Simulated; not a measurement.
# Fitting and testing ρ(T) of Te2Pd (P-3m1)

Can the computed ρ(T) of Te2Pd (P-3m1) be held by the Bloch–Grüneisen form, and does the fit predict a row it has not seen?

The resistivities were computed with an electronic-structure code (DFT PBEsol, scalar-relativistic, plane waves, PAW; PAW set soft_1) from the linearised Boltzmann equation with harmonic phonons, on q 3×3×3, k 15×15×9, scattering 24×24×16; the fit below is done by hand on them.

**Measured values to reproduce.**

For PdTe2 (modified Bridgman single crystal, RRR about 75), “Heat capacity evidence for conventional superconductivity in the Type-II Dirac semi-metal PdTe2” (2018, arxiv:1801.03288) gives, by electrical transport: in-plane resistivity at 300 K (in ab-plane, zero field) 70 μΩ cm.

**1. What is given**

It takes space group P-3m1 (No. 164, trigonal). The conventional cell has a = 4.047 Å, b = 4.047 Å, c = 5.060 Å, α = 90.00°, β = 90.00°, γ = 120.00°. Te on site d has 3 Pd at 2.70 Å as nearest neighbours. Pd on site a is surrounded by 6 Te at 2.70 Å.

This is the relaxed cell of the run, from steps not shown here.

The mean resistivity of the three axes from 50 to 800 K, with one row held back; the colder rows stay outside the fit and test it at the end:

| T (K) | ρ (μΩ cm) |
| --- | --- |
| 50 | 1.585 |
| 80 | 3.746 |
| 100 | ? |
| 150 | 8.551 |
| 200 | 11.74 |
| 273 | 16.21 |
| 300 | 17.82 |
| 400 | 23.69 |
| 500 | 29.43 |
| 600 | 35.09 |
| 800 | 46.27 |

The resistivity is not converged: the component that moves most changes by 11 % between the two finest meshes at 300 K.

**2. Model and fit**

Bloch and Grüneisen's form is ρ(T) = A (T/Θ)⁵ J₅(Θ/T), with J₅(z) the integral of x⁵/((eˣ − 1)(1 − e⁻ˣ)) from 0 to z. It goes as T⁵ far below Θ and as A T/(4Θ) far above. For a trial Θ the best A is the geometric mean of ρ/[(T/Θ)⁵ J₅] over the rows, and the scatter of that ratio measures the fit:

| Θ (K) | A (μΩ cm) | scatter (%) |
| --- | --- | --- |
| 106 | 23.79 | 11.8 |
| 142 | 32.85 | 6.6 |
| 160 | 37.69 | 3.7 |
| 178 | 42.76 | 1.8 |
| 196 | 48.08 | 4.1 |
| 222 | 56.28 | 9.3 |
| 268 | 72.42 | 19.6 |

The scatter is least at Θ = 178 K, with A = 42.76 μΩ cm (1.8 % r.m.s.).

| T (K) | computed | fit |
| --- | --- | --- |
| 50 | 1.585 | 1.599 |
| 80 | 3.746 | 3.694 |
| 150 | 8.551 | 8.339 |
| 200 | 11.74 | 11.50 |
| 273 | 16.21 | 16.01 |
| 300 | 17.82 | 17.67 |
| 400 | 23.69 | 23.76 |
| 500 | 29.43 | 29.81 |
| 600 | 35.09 | 35.85 |
| 800 | 46.27 | 47.91 |

**3. The row held back**

At T = 100 K, Θ/T = 1.780, J₅ = 2.116 and (T/Θ)⁵ = 0.05596, so the fit gives 5.062 μΩ cm. The computed value is 5.173 μΩ cm: the fit is off by -2.14 %. Outside its range, at 20 K, it gives 0.0841 against 0.0968 μΩ cm computed, 0.87 times that; at that temperature the run's own test moves by 15 % between meshes in the component that moves most. Among the rows used, the largest miss is +3.5 %, at 800 K.

**4. What the two numbers mean**

Θ = 178 K is 1.43 times ħω_log/k_B (124 K) and 0.67 of the highest phonon frequency (267 K). The high-temperature slope of the fit, A/(4Θ), is 0.0601 μΩ cm/K. The same slope from the run's transport coupling and plasma energy, 2π k_B λ_tr/(ħ ε₀ ω_p²) with λ_tr = 0.519, 0.519, 0.511 (xx, yy, zz) and ħω_p = 5.83, 5.83, 5.39 (xx, yy, zz) eV, is 0.0646 μΩ cm/K in the mean of the axes, +7.5 % from it. For comparison, the computed rows rise by 0.0559 μΩ cm/K between the two hottest.

**5. Results**

- Θ: 178 K
- A: 42.76 μΩ cm
- scatter of the fit: 1.8 %
- held-back row at 100 K, fit against computed: 5.062 against 5.173 μΩ cm

Two numbers, Θ = 178 K and A = 42.8 μΩ cm, hold the computed ρ(T) from 50 to 800 K within 1.85 % r.m.s. and predict the held-back row within 2.14 %. By the run's own test the resistivity at 300 K moves by 11 % between its two finest scattering meshes, in the component that moves most. The mean hides an anisotropy: at 300 K the components are 16.9, 16.9, 19.7 (xx, yy, zz) μΩ cm. The fit describes the calculation: impurities, thermal expansion, changes of phase and anharmonicity are in neither.

Comparison with the measured values:

| quantity | measured | q 3×3×3, fine 24×24×16 |
| --- | --- | --- |
| in-plane resistivity at 300 K (computed: phonon part alone; the measured value holds the sample's residual resistivity) (μΩ cm) | 70 | 16.90 (-75.9 %) |

Measured values from arxiv:1801.03288 (2018).

**Verdict.** The in-plane resistivity at 300 K is off by -75.9 %: a clear miss.

Cost of the run (DFPT phonons and electron-phonon coupling, PBEsol, Te2Pd, 3 atoms, k-mesh 15×15×9, cutoff 420 eV, q-mesh 3×3×3, dense mesh 24×24×16): 2.5 min of wall time on 1 × NVIDIA GB200 (shared by up to 2 runs) with 16 threads of Arm Neoverse V2, shared host.

[Hosts, paths, dates, database ids (printed as entryN), source tags and the programs' standing remarks are cut or masked in the printed files.]
